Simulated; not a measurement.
Entries from a set of simulations; values are calculated unless marked as measured.

**BaZn (Pm-3m): relaxation for a chemical potential**

Symmetry: Pm-3m, No. 221, cubic system. Conventional cell: a = 3.991 Å, b = 3.991 Å, c = 3.991 Å, α = 90.00°, β = 90.00°, γ = 90.00°. Nearest to Ba lie 8 Zn at 3.46 Å. Zn has 8 Ba at 3.46 Å nearest. Farther neighbours are not listed.

- method: plane-wave PAW DFT, PBEsol; relaxation of a reference phase for chemical potentials; PAW set soft_1
- program: unnamed code
- settings: cutoff 420 eV, 10×10×10 k-mesh, smearing width 0.05 eV, PAW set soft 1
- cost: 1 run, 4.3 s in all on 4 threads of Arm Neoverse V2, shared host (the runs of this entry)
- formation energy from Ba (bcc) and Zn (hcp): -0.133 eV/atom
- volume per atom, start and end: 33.92 and 31.79 Å³
- cell vectors at the end, lengths: 3.991, 3.991, 3.991 Å

The cell shrank by 6.3 % in volume. The energy per atom is on the program's own zero and has a meaning only in differences between runs alike.

[Hosts, paths, dates, database ids (printed as entryN), source tags and the programs' standing remarks are cut or masked in the printed files.]
